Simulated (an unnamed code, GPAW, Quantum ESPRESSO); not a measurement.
## Bands by layer and vacuum level of monolayer H-TaSe2

Aim: the bands that angle-resolved photoemission would see on monolayer H-TaSe2, and the vacuum level. The plain 1×1 cell leaves out the charge-density wave that the real sheet forms. Spin–orbit coupling is left out of the bands unless a step names it.

From the literature, measured:
- Band energy, lower non-dispersive band, below Fermi level: 0.9 eV (ARPES; MBE-grown monolayer on bilayer graphene; 10 K; Weak non-dispersive state, seen in the graphene K-point spectrum and overlapping graphene pi bands; charge density wave phase). “Controlling structure and interfacial interaction of monolayer TaSe2 on bilayer graphene”, 2024, pmc:11018566.
- Band energy, second non-dispersive CDW state, below Fermi level: 0.9 eV (ARPES; MBE monolayer on bilayer graphene; Weak non-dispersive feature seen near graphene K point, overlapping graphene pi bands; charge-density-wave phase on a substrate.). “Controlling structure and interfacial interaction of monolayer TaSe2 on bilayer graphene”, 2024, arxiv:2407.19207.

Calculated with the unnamed code, Quantum ESPRESSO 7.5 and GPAW 26.7.0; DFT, LDA, plane-wave PAW, default files, scalar-relativistic, in the first sound run; inputs show where later runs differ.

Report form: the programs' logs are mostly left out.

**1. Starting point**

It takes space group R3m (No. 160, trigonal). The conventional cell has a = 3.472 Å, b = 3.472 Å, c = 20.218 Å, α = 90.00°, β = 90.00°, γ = 120.00°. Ta has 6 Se at 2.60 to 2.61 Å nearest. Nearest to Se lie 3 Ta at 2.61 Å. Se has 3 Ta at 2.60 Å nearest. Farther neighbours and most contacts between anions are not listed.

**2. The crystal that the slab is cut from**

The crystal itself, as given and without relaxation, is the reference for what the surface changes.

input.yaml

```yaml
crystal:
  lattice:
    - [1.7359040624, 1.0022246777, 6.73926787]
    - [-1.7359040624, 1.0022246777, 6.73926787]
    - [0.0, -2.0044493554, 6.73926787]
  atoms:
    - { symbol: Ta, position: [0.99993793, 0.99993793, 0.99993793] }
    - { symbol: Se, position: [0.58417106, 0.58417106, 0.58417106] }
    - { symbol: Se, position: [0.74889101, 0.74889101, 0.74889101] }
kpoints:
  mp_grid: { grid: [14, 14, 14] }
scf:
  occupations: { method: fermi_dirac, width: 0.05 }
  n_extra_bands: 12
hamiltonian:
  xc: lda
  pseudopotentials: { kind: paw }
output:
  forces: true
  stress: true
  efg: { contact_densities: true }
  dos:
    projected: true
    de: 0.05
    e_range: [-30, 12]
    nscf_kmesh: { grid: [18, 18, 18] }
```

On the command line:

```sh
$ dft run input.yaml --threads 8 --pin off --max-ram 14336MiB --backend cpu --events-out ev --progress --plain --runs-dir out
```

Wall time 36 s (8 threads of Arm Neoverse N1, shared host); peak memory 0.97 GiB.

Numbers from this step:

```yaml
free_energy: -20451.5523 eV
energy_at_zero_smearing: -20451.5418 eV
smearing_term_ts: 0.02115 eV
fermi_energy: 9.752 eV
symmetry_operations: 6
pressure: -5.437 GPa
zero_of_energy: Fermi level
share_of_occupied_states_in_no_projected_shell: 0.0105 of the occupied states in the window
dos_at_the_fermi_level: 2.726 states/eV/cell
```

Recipe: projected DOS times atomic cross section and asymmetry factor (linear light, 30° from the polarisation), occupied states only, Fermi edge at 20 K, a Lorentzian width of 0.1 eV growing by 0.05 eV per eV of binding energy, and a resolution of 0.35 eV. The files freeze Ta 4f, so the spectra stop above those lines. Curves are cut 10 eV under the photon energy, above any shell that the free atom's threshold puts out of reach, or at the lower edge of the window: 11.2 eV at 21.2 eV, 15.6 eV at 60 eV, 15.6 eV at 1486.7 eV and 15.6 eV at 5414.7 eV. Matrix elements of the solid and inelastic losses aren't modelled, nor non-dipole terms, which matter above 3 keV.

How the area divides among the shells (%):

| shell | 21.2 eV | 60 eV | 1486.7 eV | 5414.7 eV |
| --- | --- | --- | --- | --- |
| Ta 6s | 0.0 | 0.4 | 1.0 | 2.3 |
| Ta 5d | 38.4 | 72.6 | 29.6 | 25.6 |
| Se 4s | 0.0 | 17.5 | 29.3 | 45.8 |
| Se 4p | 61.4 | 9.4 | 39.8 | 26.0 |

Cross sections used, in Mb an electron:

| shell | 21.2 eV | 60 eV | 1486.7 eV | 5414.7 eV |
| --- | --- | --- | --- | --- |
| Ta 6s | 0.025 | 0.013 | 2.3e-4 | 2.4e-5 |
| Ta 5d | 5.2 | 0.43 | 0.0012 | 5.2e-5 |
| Se 4s | - | 0.091 | 0.0011 | 8.1e-5 |
| Se 4p | 2.0 | 0.044 | 6.9e-4 | 2.4e-5 |

At this lattice the functional leaves a pressure of -5.4 GPa, which narrows the bands against the functional's own equilibrium. At the Fermi level the DOS is 2.73 states/eV a cell, and on the broadened curves Ta 5d holds 75 % of the total there.

**3. Relaxation**

System of this step: TaSe2. The cell holds 3 atoms: 2 Se and 1 Ta. Cell: a = 3.472 Å, b = 3.472 Å, c = 18.330 Å, α = 90.0°, β = 90.0°, γ = 120.0°. It derives from TaSe2. How the cell was made: sheets cut from a layered crystal; 1 sheet. Regions: L1, 1 atom (1 Se); L2, 1 atom (1 Ta); L3, 1 atom (1 Se). Vacuum lies along c.

The cut or typed positions aren't at rest, and spectra shift with geometry, so the relaxation comes first. A dispersion term is on. Its parameters are those fitted for PBE, a rough choice beside LDA, which binds strongly by itself.

input.yaml

```yaml
crystal:
  lattice:
    - [3.471808125, 0.0, 0.0]
    - [-1.735904062, 3.006674033, 0.0]
    - [0.0, 0.0, 18.3302755997]
  atoms:
    - { symbol: Se, position: [0.333333333, 0.666666667, 0.590840849] }
    - { symbol: Ta, position: [0.666666667, 0.333333333, 0.500081137], spin: -0.6 }
    - { symbol: Se, position: [0.333333333, 0.666666667, 0.409159151] }
magnetization:
  spin_polarized: true
kpoints:
  mp_grid: { grid: [12, 12, 1] }
scf:
  occupations: { method: fermi_dirac, width: 0.05 }
  n_extra_bands: 8
hamiltonian:
  xc: lda
  pseudopotentials: { kind: paw }
  dispersion: d3bj
output:
  forces: true
  write_potential: true
  volumetric_format: []
relax:
  f_tol: 0.03
  max_steps: 45
  cell: { fix: [c, alpha, beta] }
```

Run time: 30 s. Hardware: 8 threads; peak memory 0.68 GiB.

The steps of the relaxation:

| step | energy less that of the first step (eV) | largest force component (eV/Å) | pressure (GPa) | volume (Å³) |
| --- | --- | --- | --- | --- |
| 1 | 0.0000 | 0.6158 | -2.50 | 191.34 |
| 2 | -0.0552 | 0.8286 | 2.41 | 173.19 |
| 3 | -0.1156 | 0.2016 | -0.33 | 179.25 |
| 4 | -0.1172 | 0.0556 | -0.04 | 180.20 |
| 5 | -0.1180 | 0.0017 | 0.00 | 179.35 |
| 6* | -0.1172 | 0.0018 | -0.01 | 179.35 |

Relaxation steps marked * repeat the geometry before them on a plane-wave basis chosen anew for their cell, so energy and pressure can jump there.

The run keeps the 6 symmetry operations that it works with, so distortions that break them were not tested.

| cell as run | before | after | change |
| --- | --- | --- | --- |
| a (Å) | 3.472 | 3.361 | -3.2 % |
| b (Å) | 3.472 | 3.361 | -3.2 % |

The relaxed structure:

```cif
data_structure
_symmetry_space_group_name_H-M 'P 1'
_symmetry_Int_Tables_number 1
_cell_length_a 3.3613
_cell_length_b 3.3613
_cell_length_c 18.3303
_cell_angle_alpha 90.000
_cell_angle_beta 90.000
_cell_angle_gamma 120.000
_cell_volume 179.35
loop_
_atom_site_label
_atom_site_type_symbol
_atom_site_fract_x
_atom_site_fract_y
_atom_site_fract_z
_atom_site_occupancy
Se1 Se 0.33333 0.66667 0.59073 1
Ta2 Ta 0.66667 0.33333 0.50003 1
Se3 Se 0.33333 0.66667 0.40932 1
```

This step gave:

- free energy: -20452.4746 eV
- energy at zero smearing: -20452.4644 eV
- smearing term TS: 0.02046 eV
- Fermi energy: 0.4051 eV
- pressure: -0.006333 GPa
- work function, upper face: 5.601 eV
- work function, lower face: 5.601 eV

The relaxation ends with a largest force component of 0.0018 eV/Å. The starting moments have collapsed: the run ends non-magnetic.

**4. Bands by layer**

The main run: bands along the zone's path, the projected DOS and the planar potential.

input.yaml

```yaml
crystal:
  lattice:
    - [3.36125709, -3.0e-10, 0.0]
    - [-1.6806285447, 2.9109340287, 0.0]
    - [0.0, 0.0, 18.3302755997]
  atoms:
    - { symbol: Se, position: [0.3333333333, 0.6666666667, 0.5907297424] }
    - { symbol: Ta, position: [0.6666666667, 0.3333333333, 0.5000269193], spin: -0.6 }
    - { symbol: Se, position: [0.3333333333, 0.6666666667, 0.4093244752] }
magnetization:
  spin_polarized: true
kpoints:
  mp_grid: { grid: [12, 12, 1] }
scf:
  occupations: { method: fermi_dirac, width: 0.05 }
  n_extra_bands: 8
hamiltonian:
  xc: lda
  pseudopotentials: { kind: paw }
output:
  forces: true
  write_potential: true
  volumetric_format: []
  efg: { contact_densities: true }
  dos:
    projected: true
    de: 0.05
    e_range: [-30, 12]
    method: { smearing: { sigma: 0.15, scheme: gaussian } }
  eigenstates:
    kpoints:
      - [0.33333333, 0.33333333, 0.0]
      - [0.31666667, 0.31666667, 0.0]
      - [0.3, 0.3, 0.0]
      - [0.28333333, 0.28333333, 0.0]
      - [0.26666667, 0.26666667, 0.0]
      - [0.25, 0.25, 0.0]
      # [... 40 more points ...]
      - [0.36666667, 0.26666667, 0.0]
      - [0.35, 0.3, 0.0]
    e_range: [-8.0, 4.0]
    unfold:
      supercell_matrix: [[1, 0, 0], [0, 1, 0], [0, 0, 1]]
      layers:
        axis: 3
        edges: [0.191106, 0.432, 0.467294, 0.53276, 0.568013, 0.808948]
```

The job ended after 17 s (8 threads; peak memory 0.74 GiB; 2 min of CPU time).

Numbers from this step:

* free energy: -20451.4789 eV
* energy at zero smearing: -20451.4687 eV
* symmetry operations: 12
* share of occupied states in no projected shell: 0.0106 of the occupied states in the window
* DOS at the Fermi level: 2.544 states/eV/cell

A(k,E), total, spin up over k along the path and E. Zero: Fermi level.

Ten even steps from '_' (0.01 eV⁻¹) to '@' (3.28 eV⁻¹), each cell a mean:
```
__::======..::--**##--..__..--******##**--..________::==::__
==--____..======::______________......__________________--==
____________________________________________________________
____________________________________________________________
--..________________..........__________________________..--
::--==::______..--==============--..______________..--==--::
______--========::..____________::==--..__....::====::______
__________..::--====++%%%%%%++--....::++##%%%%##::__________
______::======--::==++--::--++########**==::....==..________
--====--..::==++####++**##**++++%%##++==++++====++%%++====--
::..____----..----==%%@@%%@@@@++....--++==::......::--....::
--::::++----====++++--______::++++..____::==========**++----
++**%%**==--==----::__________..====::____________..::++**++
==**++++--==::--::______________..==--==::--==========++++==
==::..::##**++::__________________..==**%%==::..........::==
++======::==++--__________________..--::..--==========----++
****++==--..__::==::__________..==--..----________....++##**
__________________--==========--..______::==--::::====::____
________________________....________________::--::..________
____________________________________________________________
____________________________________________________________
____________________________________________________________
```
Columns: k along the path (Å⁻¹) from 0 to 2.95; rows upwards: E (eV) from -7.7 to 3.07.

A(k,E), total, spin dn over k along the path and E. Zero: Fermi level.

Ten even steps from '0' (0.01 eV⁻¹) to '9' (3.28 eV⁻¹), each cell a mean:
```
024441236731013666763100002420
430014442000000011100000000034
000000000000000000000000000000
000000000000000000000000000000
310000000011111000000000000013
234200013444444431000000013432
000344442100000024310112442000
000001234458885311257887200000
000244432453235777764211410000
344312457756765587545544585443
210033133489899511354211123112
322533445530002551002444446533
568643433200000144200000012565
465534232000000014342344444554
421276520000000001468421111124
544424530000000001321344444335
665431024200000143133000011576
000000000344444310002432244200
000000000000110000000023210000
000000000000000000000000000000
000000000000000000000000000000
000000000000000000000000000000
```
Columns: k along the path (Å⁻¹) from 0 to 2.95; rows upwards: E (eV) from -7.7 to 3.07.

A(k,E), top over k along the path and E. Zero: Fermi level.

Values in eV⁻¹, 12 rows by 16 columns, each cell a mean:
```
0.09 0.21 0.37 0.50 0.73 0.46 0.13 0.24 0.63 0.62 0.39 0.06 0.02 0.02 0.08 0.09
0.02 0.02 0.03 0.06 0.05 0.04 0.04 0.04 0.05 0.04 0.03 0.01 0.01 0.01 0.01 0.02
0.20 0.08 0.03 0.04 0.08 0.29 0.37 0.34 0.16 0.04 0.02 0.02 0.02 0.03 0.10 0.21
0.04 0.19 0.28 0.32 0.36 0.22 0.19 0.19 0.29 0.33 0.21 0.22 0.34 0.33 0.18 0.04
0.06 0.21 0.63 0.76 0.78 0.96 0.87 0.93 1.04 1.00 0.91 0.83 0.75 0.38 0.10 0.06
0.59 0.52 0.49 0.56 0.83 0.97 1.12 1.06 0.68 0.62 0.82 0.70 0.64 0.94 0.72 0.59
0.94 1.16 0.79 0.78 0.66 0.29 0.07 0.13 0.59 0.47 0.15 0.37 0.46 0.55 1.13 0.97
0.95 0.68 0.90 0.62 0.26 0.03 0.02 0.02 0.10 0.57 0.97 0.62 0.50 0.50 0.55 0.92
1.08 0.90 0.69 0.61 0.25 0.04 0.02 0.03 0.09 0.44 0.48 0.61 0.70 0.67 0.65 1.06
0.16 0.26 0.10 0.04 0.24 0.43 0.42 0.42 0.39 0.10 0.21 0.52 0.50 0.55 0.57 0.18
0.02 0.02 0.02 0.01 0.01 0.03 0.05 0.04 0.02 0.01 0.02 0.05 0.12 0.08 0.03 0.02
0.01 0.01 0.01 0.01 0.01 0.01 0.01 0.01 0.01 0.01 0.01 0.01 0.01 0.01 0.01 0.01
```
Columns: k along the path (Å⁻¹) from 0 to 2.95; rows upwards: E (eV) from -7.7 to 3.07.

A(k,E), middle over k along the path and E. Zero: Fermi level.

Ten even steps from '0' (0.01 eV⁻¹) to '9' (2.53 eV⁻¹), each cell a mean:
```
136542246630002556884100013731
751014542000000011100000000157
000000000000000000000000000000
000000000000000000000000000000
520000000001110000000000000035
367310013433333331000000014753
001466652000000014410112442000
000000011124542100256654100000
000011111232113323432100100000
111101235654545564211111121111
000011011269997200121100001000
000211222430002420001222212100
233211113200000131100000001232
333321122000000013111233444433
210134310000000001344211100012
111113430000000001310011111111
121210024200000143122000000121
000000000344444310001210111000
000000000001110000000001100000
000000000000000000000000000000
000000000000000000000000000000
000000000000000000000000000000
```
Columns: k along the path (Å⁻¹) from 0 to 2.95; rows upwards: E (eV) from -7.7 to 3.07.

Peaks of A(k,E) at the labelled points: for each region the eleven nearest the zero at most, each over 6 % of that point's highest, and the highest may be left out; weight and spread sum the levels within three half widths or 0.3 eV, so near peaks share levels. Peaks of the spectral function, the first 40 of 56 rows:

| point | weight on | E (eV) | A (1/eV) | weight near the peak | rms spread of levels (eV) |
| --- | --- | --- | --- | --- | --- |
| K | total | -4.82 | 9.199 | 4 | 0.064 |
| K | total | -4.76 | 9.227 | 4 | 0.064 |
| K | total | -3.92 | 6.761 | 2 | 0 |
| K | total | -3.3 | 6.87 | 2 | 0 |
| K | total | -2.82 | 6.707 | 2 | 0 |
| K | total | -1.78 | 6.475 | 2 | 0 |
| K | total | 0.72 | 6.395 | 2 | 0 |
| K | total | 2.42 | 6.391 | 2 | 0 |
| K | top | -4.76 | 2.69 | 1.135 | 0.064 |
| K | top | -3.92 | 1.896 | 0.561 | 0 |
| K | top | -3.3 | 1.714 | 0.486 | 0 |
| K | top | -2.8 | 2.567 | 0.782 | 0 |
| K | top | -1.78 | 1.808 | 0.557 | 0 |
| K | top | 0.72 | 0.68 | 0.211 | 0 |
| K | top | 2.42 | 0.235 | 0.07 | 0 |
| K | middle | -4.86 | 1.105 | 0.426 | 0.06 |
| K | middle | -3.92 | 1.222 | 0.359 | 0 |
| K | middle | -3.3 | 2.245 | 0.689 | 0 |
| K | middle | -2.82 | 0.346 | 0.073 | 0 |
| K | middle | -1.78 | 1.09 | 0.336 | 0 |
| K | middle | 0.72 | 4.145 | 1.301 | 0 |
| K | middle | 2.42 | 4.023 | 1.264 | 0 |
| Γ | total | -5.68 | 6.327 | 2 | 0 |
| Γ | total | -1.86 | 14.71 | 6 | 0.074 |
| Γ | total | -0.7 | 12.92 | 4 | 0 |
| Γ | total | 0.58 | 6.45 | 2 | 0 |
| Γ | top | -5.68 | 1.412 | 0.447 | 0 |
| Γ | top | -1.84 | 2.323 | 1.158 | 0.078 |
| Γ | top | -1.72 | 2.549 | 1.158 | 0.078 |
| Γ | top | -0.7 | 2.753 | 0.853 | 0 |
| Γ | top | 0.58 | 1.268 | 0.392 | 0 |
| Γ | middle | -5.68 | 2.523 | 0.798 | 0 |
| Γ | middle | -1.88 | 6.372 | 2.113 | 0.04 |
| Γ | middle | -0.7 | 2.847 | 0.875 | 0 |
| Γ | middle | 0.58 | 1.83 | 0.568 | 0 |
| M | total | -5.82 | 6.417 | 2 | 0 |
| M | total | -4.56 | 6.52 | 2 | 0 |
| M | total | -3.7 | 6.479 | 2 | 0 |
| M | total | -2.5 | 6.546 | 2 | 0 |
| M | total | -1.6 | 6.591 | 2 | 0 |

The DOS has structure finer than the step of the table below, so its rows give means over 1 eV, whole bins alone (the curve runs from -16.2 to 6.03 eV). Peaks (eV: height): total -12.4: 4.64, -2.8: 3.78, -1.5: 5.22, 3.2: 5.00; Se 4p -4.6: 1.64, -3.7: 2.24, -2.8: 2.69, -1.5: 3.82; Ta 5d -1.4: 1.19, -0.1: 1.85, 3.3: 3.18, 5.0: 1.49; Se 4s -12.4: 3.90; Ta 6s -13.7: 0.187, -13.3: 0.169, -5.0: 0.214, 5.4: 0.390.

* holds the states left over by the projection beside any projected weight of its own. Table of DOS by E, zero at the Fermi level; means over each step; values in states/eV/cell:

| E (eV) | total | Se 4p | Ta 5d | Se 4s | Ta 6s | Ta 6p* |
| --- | --- | --- | --- | --- | --- | --- |
| -15 | 0.00269 | 4.7e-5 | 4.5e-6 | 0.00168 | 9.5e-4 | 1.7e-6 |
| -14 | 0.480 | 0.0158 | 0.00516 | 0.318 | 0.137 | 0.00223 |
| -13 | 1.93 | 0.0583 | 0.130 | 1.60 | 0.117 | 0.0192 |
| -12 | 1.59 | 0.0206 | 0.217 | 1.33 | 0.0112 | 0.00859 |
| -11 | 0 | 0 | 0 | 0 | 0 | 0 |
| -10 | 0 | 0 | 0 | 0 | 0 | 0 |
| -9 | 0 | 0 | 0 | 0 | 0 | 0 |
| -8 | 0 | 0 | 0 | 0 | 0 | 0 |
| -7 | 0 | 0 | 0 | 0 | 0 | 0 |
| -6 | 0.371 | 0.234 | 0.0693 | 0.0167 | 0.0455 | 0.00587 |
| -5 | 2.07 | 1.29 | 0.522 | 0.0741 | 0.154 | 0.0314 |
| -4 | 2.44 | 1.60 | 0.577 | 0.130 | 0.0926 | 0.0481 |
| -3 | 2.11 | 1.46 | 0.564 | 0.0409 | 0.0182 | 0.0367 |
| -2 | 2.48 | 1.65 | 0.735 | 0.0387 | 0.0106 | 0.0407 |
| -1 | 2.60 | 1.96 | 0.539 | 0.0310 | 0.0103 | 0.0587 |
| 0 | 1.75 | 0.454 | 1.20 | 0.0188 | 0.0250 | 0.0505 |
| 1 | 0.172 | 0.0404 | 0.124 | 0.00135 | 0.00124 | 0.00508 |
| 2 | 0.139 | 0.0441 | 0.0809 | 0.00130 | 0.00403 | 0.00826 |
| 3 | 3.28 | 0.945 | 2.07 | 0.0535 | 0.0526 | 0.161 |
| 4 | 2.84 | 0.741 | 1.73 | 0.0868 | 0.0544 | 0.225 |
| 5 | 2.14 | 0.698 | 0.825 | 0.0717 | 0.185 | 0.365 |

This run's widths, added to any smearing of the DOS itself: Gaussian 0.3 eV, Lorentzian 0.2 eV. Table of intensity by binding energy, zero at the Fermi level; values in % of the maximum within 13 eV:

| binding energy (eV) | 21.2 eV | 60 eV | 1486.7 eV | 2984.3 eV | 5950 eV |
| --- | --- | --- | --- | --- | --- |
| -1 | 1.73 | 2.28 | 1.36 | 1.06 | 0.693 |
| 0 | 34.7 | 61.6 | 27.3 | 22.2 | 14.4 |
| 1 | 58.7 | 46.3 | 43.9 | 32.3 | 20.3 |
| 2 | 58.2 | 62.7 | 44.4 | 33.7 | 21.5 |
| 3 | 56.2 | 53.7 | 43.1 | 32.5 | 20.9 |
| 4 | 57.5 | 55.6 | 47.3 | 36.5 | 25.0 |
| 5 | 49.1 | 50.8 | 39.8 | 30.9 | 21.1 |
| 6 | 7.46 | 7.04 | 6.21 | 4.83 | 3.38 |
| 7 | 1.07 | 1.18 | 0.973 | 0.776 | 0.562 |
| 8 | 0.544 | 0.717 | 0.605 | 0.506 | 0.396 |
| 9 | 0.344 | 0.624 | 0.555 | 0.493 | 0.424 |
| 10 | 0.241 | 0.784 | 0.741 | 0.698 | 0.652 |
| 11 | 0.179 | 1.75 | 1.72 | 1.69 | 1.66 |
| 12 | - | 35.7 | 34.0 | 33.9 | 33.7 |
| 13 | - | 43.8 | 49.4 | 49.8 | 50.7 |
| 14 | - | 10.1 | 12.9 | 13.2 | 13.8 |
| 15 | - | 0.948 | 1.06 | 1.07 | 1.08 |
| 16 | - | 0.413 | 0.434 | 0.426 | 0.419 |

Maxima picked by a test of local sharpness, so broad peaks and shoulders can be missing; peaks within 0.45 eV of a curve's cut are left out. Valence peaks, by row:

| photon energy (eV) | binding energy (eV) | height (% of the maximum within 13 eV) | main shell | its share (%) |
| --- | --- | --- | --- | --- |
| 21.2 | 4.7 | 58.52 | Se 4p | 61.3 |
| 21.2 | 3.7 | 70.22 | Se 4p | 63.51 |
| 21.2 | 2.7 | 73.72 | Se 4p | 61.91 |
| 21.2 | 1.45 | 100 | Se 4p | 68.02 |
| 21.2 | 0.2 | 47.63 | Ta 5d | 73.04 |
| 60 | 12.4 | 100 | Se 4s | 66.27 |
| 60 | 4.7 | 62.07 | Ta 5d | 83.99 |
| 60 | 3.7 | 72.62 | Ta 5d | 81.08 |
| 60 | 2.6 | 76.43 | Ta 5d | 86.47 |
| 60 | 1.5 | 90.32 | Ta 5d | 81.74 |
| 60 | 0.2 | 83.79 | Ta 5d | 96 |
| 1487 | 12.45 | 100 | Se 4s | 87.28 |
| 1487 | 4.7 | 46.49 | Se 4p | 54.85 |
| 1487 | 3.7 | 57.45 | Se 4p | 55.17 |
| 1487 | 2.7 | 56.03 | Se 4p | 57.9 |
| 1487 | 1.45 | 76.14 | Se 4p | 63.49 |
| 1487 | 0.2 | 37.53 | Ta 5d | 73.8 |
| 2984 | 12.45 | 100 | Se 4s | 89.29 |
| 2984 | 4.7 | 35.81 | Se 4p | 48.55 |
| 2984 | 3.7 | 44.49 | Se 4p | 48.57 |
| 2984 | 2.7 | 42.33 | Se 4p | 52.26 |
| 2984 | 1.45 | 56.95 | Se 4p | 57.89 |
| 2984 | 0.2 | 30.42 | Ta 5d | 76.9 |
| 5950 | 12.45 | 100 | Se 4s | 92.8 |
| 5950 | 4.75 | 23.88 | Se 4p | 43.26 |
| 5950 | 3.75 | 30.22 | Se 4p | 43.12 |
| 5950 | 2.7 | 26.92 | Se 4p | 49.27 |
| 5950 | 1.45 | 36.33 | Se 4p | 54.4 |
| 5950 | 0.2 | 19.77 | Ta 5d | 76.48 |

(Continued in part 2 of 3.)

[Logs are printed without paths, hosts, clocks, repeated set-up lines and the standing remarks that a program may print on its own settings, such as how far it seeks lower states.]

[Hosts, paths, dates, database ids (printed as entryN), source tags and the programs' standing remarks are cut or masked in the printed files.]

[Maps of the electrostatic potential energy from the unnamed code leave out the sawtooth potential of an applied field or a dipole correction, so their vacuum need not be flat; work functions include it.]
